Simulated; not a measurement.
**Bands by layer and vacuum level of bilayer AlCl3**

Wanted: the bands by layer, the work function or ionisation potential, and valence spectra of bilayer AlCl3.

Method: DFT, PBEsol, plane-wave PAW, default files, scalar-relativistic.

### Step 1. The starting structure

The cell holds 16 atoms: 12 Cl and 4 Al. Cell: a = 5.910 Å, b = 5.910 Å, c = 23.481 Å, α = 90.0°, β = 90.0°, γ = 120.0°. It derives from AlCl3. How the cell was made: sheets cut from a layered crystal; 2 sheets. Regions: L1, 3 atoms (3 Cl); L2, 2 atoms (2 Al); L3, 3 atoms (3 Cl); rest, 8 atoms (6 Cl and 2 Al). Vacuum lies along c.

### Step 2. Relaxation

Levels and vacuum steps follow bond lengths, so the atoms are relaxed first. A dispersion term is on, which sets the spacing of the sheets.

The input, input.yaml:

```yaml
crystal:
  lattice:
    - [5.909952453, 0.0, 0.0]
    - [-2.950927294, 5.120504478, 0.0]
    - [0.0, 0.0, 23.481368581]
  atoms:
    - { symbol: Cl, position: [0.489917351, 0.489917351, 0.680597833] }
    - { symbol: Cl, position: [0.206195683, 0.848815683, 0.680224851] }
    - { symbol: Cl, position: [0.848815683, 0.206195683, 0.680224851] }
    - { symbol: Al, position: [0.515090402, 0.182690402, 0.624327298] }
    - { symbol: Al, position: [0.182690402, 0.515090402, 0.624327298] }
    - { symbol: Cl, position: [0.848965121, 0.49158512, 0.568429745] }
    - { symbol: Cl, position: [0.491585121, 0.84896512, 0.568429745] }
    - { symbol: Cl, position: [0.207863453, 0.207863453, 0.568056763] }
    - { symbol: Cl, position: [0.81547215, 0.81547215, 0.431943237] }
    - { symbol: Cl, position: [0.531750482, 0.174370482, 0.431570255] }
    - { symbol: Cl, position: [0.174370482, 0.531750482, 0.431570255] }
    - { symbol: Al, position: [0.840645201, 0.508245201, 0.375672702] }
    - { symbol: Al, position: [0.508245201, 0.840645201, 0.375672702] }
    - { symbol: Cl, position: [0.17451992, 0.81713992, 0.319775149] }
    - { symbol: Cl, position: [0.81713992, 0.17451992, 0.319775149] }
    - { symbol: Cl, position: [0.533418252, 0.533418252, 0.319402167] }
kpoints:
  mp_grid: { grid: [3, 3, 1] }
scf:
  occupations: { method: fermi_dirac, width: 0.02 }
  n_extra_bands: 13
hamiltonian:
  xc: pbesol
  pseudopotentials: { kind: paw }
  dispersion: d3bj
output:
  forces: true
  write_potential: true
  volumetric_format: []
relax:
  f_tol: 0.03
  max_steps: 45
  cell: { fix: [c, alpha, beta] }
```

Started as:

```sh
dft run input.yaml --threads 4 --pin off --max-ram 12288MiB --backend cpu --events-out ev --progress --plain --runs-dir out
```

Numbers of over 12 decimals in the logs are rounded to 6 here.

The program printed:

```text
scf.n_extra_bands = 13 over 48 filled bands (N_el = 96.0): the run solves 61 bands
Engine: dft, x86_64-unknown-linux-gnu
Pseudopotentials: kind: paw
Pseudopotential: Cl, paw, valence charge 7, recommended cutoff 420 eV (normal), Cl.paw
Pseudopotential: Al, paw, valence charge 3, recommended cutoff 420 eV (normal), Al.paw
Functional definition: PBEsol
  exchange = pbesol_x
  correlation = pbesol_c
Crystal: 16 atoms, lattice volume = 710.592 Å³
Basis set: ecut = 420 eV, 13807 PW (Γ), exchange–correlation on 80×80×320 points (8 copies of the dense FFT grid, shifted against one another)
Bands: 61, of which v1, the nominal top of the filled ones, is band 48 counted from 1 (47 counted from 0)
Symmetry: 4 space group operations
Space group: C2/m (ITA 12), of the structure as read, at distance tolerance 8.9e-5 Å
k-points: 4 of 9
Non-local potential: Cl, projectors of the file, l = 0: 2, l = 1: 2, l = 2: 2
Non-local potential: Al, projectors of the file, l = 0: 2, l = 1: 2, l = 2: 1
PAW form: soft (Blöchl's): semilocal exchange-correlation on the pseudo side does not see the compensation charge
PAW frozen core: Cl, regenerated for the run's functional, and the local potential with it (the file was generated under x = pbe(κ = 0.804, μ = 0.219515), c = pbe(β = 0.066725))
PAW frozen core: Al, regenerated for the run's functional, and the local potential with it (the file was generated under x = pbe(κ = 0.804, μ = 0.219515), c = pbe(β = 0.066725))
PAW one-centre angular grid: Cl, 110 points (default); XC on 64 Gauss nodes
PAW one-centre angular grid: Al, 110 points (default); XC on 64 Gauss nodes
Initial density: superposition of atomic densities (neutral atoms: chi_scale 0, normalization atom), corrected by the library's trained network
Initial wavefunctions: pseudopotential atomic-orbital guess
Functional: x = pbesol(κ = 0.804, μ = 0.123457), c = pbesol(β = 0.046)
SCF iter   1: F=—  HF=-14854.746813 eV  |F-HF|=—  |Δ(HF+E_count)|=         —  Δρ=2.97e-3  dr2=8.96e-2  ethr=1.77e-3  ⟨swp⟩=12.5  Hψ=1566  notcnv=0  defer=1
preconditioner: auto → Resta (q_TF=auto, 1.954 Å⁻¹)  ε∞=2.3  [insulator: Δε(μ)=5.540 eV  Ē_g=12.130 eV  σ=0.020 eV  W_gap=1.00  n_scr=80 (ndim 8)  ℏωp=13.6 eV  f_vac=0.497  D(μ)=0.00/eV (n_scr^D=0)  ε∞_Penn≈2.3  vacuum switching on, ρ_ref=1.1e-2 e/Å³]
SCF iter   2: F=—  HF=-14854.722609 eV  |F-HF|=—  |Δ(HF+E_count)|=   2.42e-2  Δρ=1.01e-3  dr2=6.16e-3  ethr=9.33e-5  ⟨swp⟩=2.5  Hψ=452  notcnv=0  defer=36
SCF iter   3: F=—  HF=-14854.722899 eV  |F-HF|=—  |Δ(HF+E_count)|=   2.91e-4  Δρ=3.73e-4  dr2=7.39e-4  ethr=6.42e-6  ⟨swp⟩=2.8  Hψ=418  notcnv=0  defer=36
SCF iter   4: F=—  HF=-14854.723130 eV  |F-HF|=—  |Δ(HF+E_count)|=   2.31e-4  Δρ=7.87e-5  dr2=8.66e-5  ethr=7.70e-7  ⟨swp⟩=3.0  Hψ=376  notcnv=0  defer=36
SCF iter   5: F=—  HF=-14854.723300 eV  |F-HF|=—  |Δ(HF+E_count)|=   1.70e-4  Δρ=2.23e-5  dr2=5.20e-6  ethr=9.02e-8  ⟨swp⟩=2.5  Hψ=357  notcnv=0  defer=36
SCF iter   6: F=—  HF=-14854.723303 eV  |F-HF|=—  |Δ(HF+E_count)|=   2.55e-6  Δρ=8.59e-6  dr2=5.99e-7  ethr=5.41e-9  ⟨swp⟩=2.2  Hψ=391  notcnv=0  defer=36
SCF iter   7: F=-14854.723304 eV  HF=-14854.723303 eV  |F-HF|=2.31e-8  |Δ(HF+E_count)|=   6.62e-7  Δρ=1.40e-6  dr2=1.68e-8  ethr=1.04e-10  ⟨swp⟩=10.0  Hψ=1848  notcnv=0
SCF 1 converged in 7 iterations: F = -14854.723304 eV  dr2 = 1.68e-8
  greatest PAW one-centre occupation: 0.907 electrons in one spin orbital (limit 2), on the Cl atom at site 8 (counted from 0), in its partial waves of l = 0
relax step   1: F+E_penalty+E_count = -14854.72330352 eV  Δ(F+E_penalty+E_count) = +0.000e0 eV  max|allowed force component| = 1.377e-1 eV/Å  Δτ_max = 0.0000 Å  P = -0.031 GPa  Ω = 710.592 Å³  fix = [c, alpha, beta]  reactions: c +0.251 GPa; alpha -0.022, beta -0.022 GPa/rad  (7 SCF iters, dr2 threshold 1.00e-7 eV, accepted)
Crystal: 16 atoms, lattice volume = 694.112 Å³
Basis set: ecut = 420 eV, 13539 PW (Γ), exchange–correlation on 80×80×320 points (8 copies of the dense FFT grid, shifted against one another)
Initial density: handed on by an earlier stage of this run
Initial wavefunctions: those handed on with the density
iter 1 solved again at ethr=1.90e-4 eV; its pass at ethr=3.10e-3 eV (dr2=1.82e-1 eV) is discarded
SCF iter   1: F=—  HF=-14854.741946 eV  |F-HF|=—  |Δ(HF+E_count)|=         —  Δρ=6.46e-3  dr2=1.87e-1  ethr=1.90e-4  ⟨swp⟩=4.5  Hψ=1292  notcnv=0
preconditioner: auto → Resta (q_TF=auto, 1.962 Å⁻¹)  ε∞=2.3  [insulator: Δε(μ)=5.433 eV  Ē_g=12.217 eV  σ=0.020 eV  W_gap=1.00  n_scr=80 (ndim 8)  ℏωp=13.8 eV  f_vac=0.508  D(μ)=0.00/eV (n_scr^D=0)  ε∞_Penn≈2.3  vacuum switching on, ρ_ref=1.1e-2 e/Å³]
SCF iter   2: F=—  HF=-14854.717639 eV  |F-HF|=—  |Δ(HF+E_count)|=   2.43e-2  Δρ=3.13e-3  dr2=3.57e-2  ethr=1.90e-4  ⟨swp⟩=3.8  Hψ=436  notcnv=0
SCF iter   3: F=—  HF=-14854.716062 eV  |F-HF|=—  |Δ(HF+E_count)|=   1.58e-3  Δρ=9.82e-4  dr2=6.86e-3  ethr=3.72e-5  ⟨swp⟩=4.2  Hψ=463  notcnv=0
SCF iter   4: F=—  HF=-14854.715439 eV  |F-HF|=—  |Δ(HF+E_count)|=   6.23e-4  Δρ=1.47e-4  dr2=6.40e-5  ethr=7.15e-6  ⟨swp⟩=2.2  Hψ=429  notcnv=0
SCF iter   5: F=—  HF=-14854.715631 eV  |F-HF|=—  |Δ(HF+E_count)|=   1.92e-4  Δρ=2.67e-5  dr2=5.88e-6  ethr=6.67e-8  ⟨swp⟩=2.0  Hψ=419  notcnv=0
SCF iter   6: F=-14854.715632 eV  HF=-14854.715632 eV  |F-HF|=7.38e-8  |Δ(HF+E_count)|=   8.98e-7  Δρ=6.39e-6  dr2=3.63e-7  ethr=1.23e-9  ⟨swp⟩=11.0  Hψ=2089  notcnv=0
SCF 2 converged in 6 iterations: F = -14854.715632 eV  dr2 = 3.63e-7
  greatest PAW one-centre occupation: 0.908 electrons in one spin orbital (limit 2), on the Cl atom at site 10 (counted from 0), in its partial waves of l = 0
relax step   2: F+E_penalty+E_count = -14854.71563210 eV  Δ(F+E_penalty+E_count) = +7.671e-3 eV  max|allowed force component| = 2.113e-1 eV/Å  Δτ_max = 0.1587 Å  P = +0.039 GPa  Ω = 694.112 Å³  energy of the carried Pulay correction = +5.261e-4 eV  fix = [c, alpha, beta]  (6 SCF iters, dr2 threshold 1.18e-6 eV, rejected (line search))
Crystal: 16 atoms, lattice volume = 701.935 Å³
Basis set: ecut = 420 eV, 13663 PW (Γ), exchange–correlation on 80×80×320 points (8 copies of the dense FFT grid, shifted against one another)
iter 1 solved again at ethr=9.61e-5 eV; its pass at ethr=3.10e-3 eV (dr2=9.22e-2 eV) is discarded
SCF iter   1: F=—  HF=-14854.760605 eV  |F-HF|=—  |Δ(HF+E_count)|=         —  Δρ=4.62e-3  dr2=9.97e-2  ethr=9.61e-5  ⟨swp⟩=4.5  Hψ=1165  notcnv=0
[...]
SCF iter   7: F=—  HF=-14854.746322 eV  |F-HF|=—  |Δ(HF+E_count)|=   1.22e-7  Δρ=1.28e-6  dr2=1.38e-8  ethr=1.72e-10  ⟨swp⟩=2.0  Hψ=396  notcnv=0
SCF iter   8: F=—  HF=-14854.746322 eV  |F-HF|=—  |Δ(HF+E_count)|=   2.13e-8  Δρ=2.90e-7  dr2=5.36e-10  ethr=1.44e-11  ⟨swp⟩=2.0  Hψ=436  notcnv=0
SCF iter   9: F=-14854.746322 eV  HF=-14854.746322 eV  |F-HF|=5.82e-11  |Δ(HF+E_count)|=  6.02e-10  Δρ=6.70e-8  dr2=3.77e-11  ethr=1.00e-12  ⟨swp⟩=7.0  Hψ=1365  notcnv=0
SCF 3 converged in 9 iterations: F = -14854.746322 eV  dr2 = 3.77e-11
  greatest PAW one-centre occupation: 0.907 electrons in one spin orbital (limit 2), on the Cl atom at site 10 (counted from 0), in its partial waves of l = 0
relax step   3: F+E_penalty+E_count = -14854.74632205 eV  Δ(F+E_penalty+E_count) = -2.302e-2 eV  max|allowed force component| = 3.156e-2 eV/Å  Δτ_max = 0.0520 Å  P = -0.024 GPa  Ω = 701.935 Å³  energy of the carried Pulay correction = +2.748e-4 eV  fix = [c, alpha, beta]  reactions: c -0.046 GPa; alpha -0.016, beta -0.016 GPa/rad  (9 SCF iters, accepted)
[...]
relax step   4: F+E_penalty+E_count = -14854.74771062 eV  Δ(F+E_penalty+E_count) = -1.389e-3 eV  max|allowed force component| = 9.046e-3 eV/Å  Δτ_max = 0.0200 Å  P = +0.010 GPa  Ω = 700.481 Å³  energy of the carried Pulay correction = +3.213e-4 eV  fix = [c, alpha, beta]  reactions: c +0.002 GPa; alpha +0.001, beta +0.001 GPa/rad  (6 SCF iters, dr2 threshold 6.22e-8 eV, accepted)
Initial wavefunctions: pseudopotential atomic-orbital guess (no wavefunctions were taken with the density)
iter 1 solved again at ethr=1.07e-7 eV; its pass at ethr=3.10e-3 eV (dr2=1.03e-4 eV) is discarded
SCF iter   1: F=—  HF=-14854.747278 eV  |F-HF|=—  |Δ(HF+E_count)|=         —  Δρ=4.03e-6  dr2=1.64e-8  ethr=1.07e-7  ⟨swp⟩=6.2  Hψ=2370  notcnv=0
eigensolver tolerance schedule: the retry pair's looser diagonalisation over-reported the residual by 6270.46 of it (diagonalisation noise at 0.28 of the residual, at the tolerance the schedule requests for it); recorded, not acted on — ethr = c·dr2/N_el stays at c = 1.0e-1
preconditioner: auto → Resta (q_TF=auto, 1.959 Å⁻¹)  ε∞=2.3  [insulator: Δε(μ)=5.531 eV  Ē_g=12.195 eV  σ=0.020 eV  W_gap=1.00  n_scr=80 (ndim 8)  ℏωp=13.7 eV  f_vac=0.502  D(μ)=0.00/eV (n_scr^D=0)  ε∞_Penn≈2.3  vacuum switching on, ρ_ref=1.1e-2 e/Å³]
SCF iter   2: F=—  HF=-14854.747393 eV  |F-HF|=—  |Δ(HF+E_count)|=   1.16e-4  Δρ=2.08e-6  dr2=7.76e-9  ethr=1.70e-11  ⟨swp⟩=4.2  Hψ=740  notcnv=0
SCF iter   3: F=—  HF=-14854.747393 eV  |F-HF|=—  |Δ(HF+E_count)|=   1.82e-8  Δρ=8.51e-7  dr2=9.74e-10  ethr=8.08e-12  ⟨swp⟩=2.0  Hψ=381  notcnv=0
SCF iter   4: F=—  HF=-14854.747393 eV  |F-HF|=—  |Δ(HF+E_count)|=   4.27e-9  Δρ=1.23e-7  dr2=2.55e-10  ethr=1.01e-12  ⟨swp⟩=2.2  Hψ=414  notcnv=0
SCF iter   5: F=-14854.747393 eV  HF=-14854.747393 eV  |F-HF|=3.27e-11  |Δ(HF+E_count)|=  1.46e-11  Δρ=4.15e-8  dr2=2.77e-11  ethr=1.00e-12  ⟨swp⟩=11.5  Hψ=1373  notcnv=0
SCF 5 converged in 5 iterations: F = -14854.747393 eV  dr2 = 2.77e-11
relax step   5: F+E_penalty+E_count = -14854.74739328 eV  Δ(F+E_penalty+E_count) = +3.173e-4 eV  max|allowed force component| = 9.059e-3 eV/Å  Δτ_max = 0.0000 Å  P = +0.009 GPa  Ω = 700.481 Å³  fix = [c, alpha, beta]  reactions: c +0.002 GPa; alpha +0.001, beta +0.001 GPa/rad  stress off target by 1.37e-2 GPa on what of the cell is left free  SCF on the basis re-selected at this cell (its energy is not comparable with the rows above)  (5 SCF iters)
basis re-selected at this cell: Δ(F+E_penalty+E_count) = +3.173e-4 eV, ΔP = -0.001 GPa vs the last step (what re-selecting the basis moved, of the pressure what is left beyond the Pulay correction that the steps carried, after the strain that the cell walked since its last selection, with what the two solves' SCF thresholds leave and, on support functions, any second-order correction that the steps lacked; it is no m [...]
SCF converged after 5 iterations
Free energy (F): -14854.747393 eV
Harris-Foulkes:  -14854.747393 eV  (|F-HF|=3.27e-11)
Internal energy: -14854.747393 eV  (E = F + TS)
E sigma→0 (E₀):  -14854.747393 eV
Fermi energy:    -0.118346 eV
--- Per-component energies (eV) ---
  E_band       = -738.467091
  E_kinetic    = 2038.292083
  E_local      = -34108.659926  (includes V_loc(G=0)·N_el)
  E_nonlocal   = 383.793592
  E_hartree    = 16253.608410
  E_xc         = -1433.341254
  E_vxc        = -1578.881791  (∫ρ·V_xc dr)
  E_paw        = -9518.866043  (= ΣΔE_a)
  E_vpaw       = 19.771164  (= ΣTr[D̂ρ^β])
  E_aug_tail   = 0.001118  (compensation charges beyond the density's cutoff)
  E_ewald      = 11531.717499
  E_disp       = -2.310613  (pairwise vdW)
  E_core_change = 1.017741  (= ΣΔE_core)
  E_smearing   = -0.000000  (= −TS)
  E_closure    = 0.000000  (closes the sum)
  Σ components = -14854.747393   (vs F -14854.747393, Δ=0.00e0)
--- Forces (eV/Å), atoms counted from 1 ---
  atom   1  Cl     0.00089507     0.00154889     0.00540739
  atom   2  Cl     0.00013974     0.00024037     0.00174963
  atom   3  Cl     0.00013849     0.00024109     0.00174963
  atom   4  Al     0.00012871    -0.00412051     0.00319068
  atom   5  Al    -0.00363436    -0.00194592     0.00319068
  atom   6  Cl     0.00048786     0.00183812    -0.00905916
  atom   7  Cl     0.00134900     0.00134049    -0.00905916
  atom   8  Cl     0.00066691     0.00115406    -0.00821289
  atom   9  Cl    -0.00066691    -0.00115406     0.00821289
  atom  10  Cl    -0.00134900    -0.00134049     0.00905916
  atom  11  Cl    -0.00048786    -0.00183812     0.00905916
  atom  12  Al     0.00363436     0.00194592    -0.00319068
  atom  13  Al    -0.00012871     0.00412051    -0.00319068
  atom  14  Cl    -0.00013849    -0.00024109    -0.00174963
  atom  15  Cl    -0.00013974    -0.00024037    -0.00174963
  atom  16  Cl    -0.00089507    -0.00154889    -0.00540739
  max |Σ_I F_I| component: 1.73e-18 eV/Å
--- Stress (GPa, compression-positive) ---
        0.011912       0.001014      -0.000578
        0.001014       0.013080      -0.001000
       -0.000578      -0.001000       0.001620
  P = ⅓ Tr σ = 0.0089 GPa (0.089 kbar)
--- Band table (eV) ---
  k-point 0: bands = [... 44 lower, -2.9251, -2.9222, -2.8931, -2.8868, 2.7427, 2.7555, 2.8138, 3.2363, ... 9 higher]
  k-point 1: bands = [... 44 lower, -3.1098, -3.0715, -2.9967, -2.9247, 2.6451, 2.9134, 3.3125, 3.3988, ... 9 higher]
  k-point 2: bands = [... 44 lower, -3.0206, -2.9965, -2.9453, -2.9169, 2.7158, 2.7620, 2.8788, 2.9216, ... 9 higher]
  k-point 3: bands = [... 44 lower, -3.1253, -3.0842, -3.0432, -2.8854, 2.7045, 2.8590, 3.3446, 3.3712, ... 9 higher]
--- Relaxed structure (4 steps of the walk, 3 accepted, 1 SCFs on fresh bases) ---
  F+E_penalty+E_count = -14854.74739328 eV   max|allowed force component| = 9.059e-3 eV/Å   (the final SCF, on the basis selected at the relaxed cell)
  cell:  # Å, volume = 700.4814 Å³
    - [5.868793, -0.00179478, 0]
    - [-2.931931, 5.083947, 0]
    - [0, 0, 23.481368581]
  atoms:
    - { symbol: Cl, position: [0.493060, 0.493060, 0.678648] }
    - { symbol: Cl, position: [0.204566, 0.849136, 0.678606] }
    - { symbol: Cl, position: [0.849136, 0.204566, 0.678606] }
    - { symbol: Al, position: [0.515577, 0.182428, 0.622012] }
    - { symbol: Al, position: [0.182428, 0.515577, 0.622012] }
    - { symbol: Cl, position: [0.849157, 0.494468, 0.565766] }
    - { symbol: Cl, position: [0.494468, 0.849157, 0.565766] }
    - { symbol: Cl, position: [0.204801, 0.204801, 0.565286] }
    - { symbol: Cl, position: [0.818535, 0.818535, 0.434714] }
    - { symbol: Cl, position: [0.528868, 0.174179, 0.434234] }
    - { symbol: Cl, position: [0.174179, 0.528868, 0.434234] }
    - { symbol: Al, position: [0.840908, 0.507759, 0.377988] }
    - { symbol: Al, position: [0.507759, 0.840908, 0.377988] }
    - { symbol: Cl, position: [0.174200, 0.818769, 0.321394] }
    - { symbol: Cl, position: [0.818769, 0.174200, 0.321394] }
    - { symbol: Cl, position: [0.530276, 0.530276, 0.321352] }
```

Elapsed: 13 s, on 4 threads of Intel Xeon 6975P-C (Granite Rapids), shared host; peak memory 1.4 GiB; 45 s of CPU time.

Relaxation path:

| step | energy less that of the first step (eV) | largest force component (eV/Å) | pressure (GPa) | volume (Å³) |
| --- | --- | --- | --- | --- |
| 1 | 0.0000 | 0.1377 | -0.03 | 710.59 |
| 2 | 0.0077 | 0.2112 | 0.04 | 694.11 |
| 3 | -0.0230 | 0.0316 | -0.02 | 701.94 |
| 4 | -0.0244 | 0.0090 | 0.01 | 700.48 |
| 5* | -0.0241 | 0.0091 | 0.01 | 700.48 |

Relaxation steps marked * repeat the geometry before them on a plane-wave basis chosen anew for their cell, so energy and pressure can jump there. Relaxation step 2 was tried and not accepted.

Forces are held to the 4 operations that the run works with; a distortion that breaks them can't arise in this run.

```csv
cell as run,before,after,change
a (Å),5.910,5.869,-0.7 %
b (Å),5.910,5.869,-0.7 %
γ (°),119.95,119.99,+0.0 %
```

The atoms that moved most (Å, along periodic axes as changes of fractional coordinates times the final cell, across vacuum about the mean position):

```
atom      dx      dy      dz  length
 Cl8  -0.009  -0.016  -0.065   0.068
 Cl9   0.009   0.016   0.065   0.068
 Cl6  -0.007   0.015  -0.063   0.065
Cl11   0.007  -0.015   0.063   0.065
Cl10  -0.016  -0.001   0.063   0.065
 Cl7   0.016   0.001  -0.063   0.065
Al12   0.003  -0.002   0.054   0.054
 Al4   0.004  -0.001  -0.054   0.054
```

A gap read on the k-mesh alone can miss the band edges.

This step gave:

| Quantity | Value |
| --- | --- |
| free energy | -14854.7474 eV |
| Fermi energy | -0.1183 eV |
| symmetry operations | 4 |
| pressure | 0.008871 GPa |
| gap on the k-mesh | 5.531 eV |
| ionisation potential, upper face | 7.848 eV |
| upper vacuum level less the lowest empty level (Kohn–Sham affinity) | 2.318 eV |
| ionisation potential, lower face | 7.848 eV |

The relaxation ends with a largest force component of 0.0091 eV/Å.

(Continued in part 2 of 4.)

[Logs are printed without paths, hosts, clocks, repeated set-up lines and the standing remarks that a program may print on its own settings, such as how far it seeks lower states.]

[Hosts, paths, dates, database ids (printed as entryN), source tags and the programs' standing remarks are cut or masked in the printed files.]

[Maps of the electrostatic potential energy from the program leave out the sawtooth potential of an applied field or a dipole correction, so their vacuum need not be flat; work functions include it.]
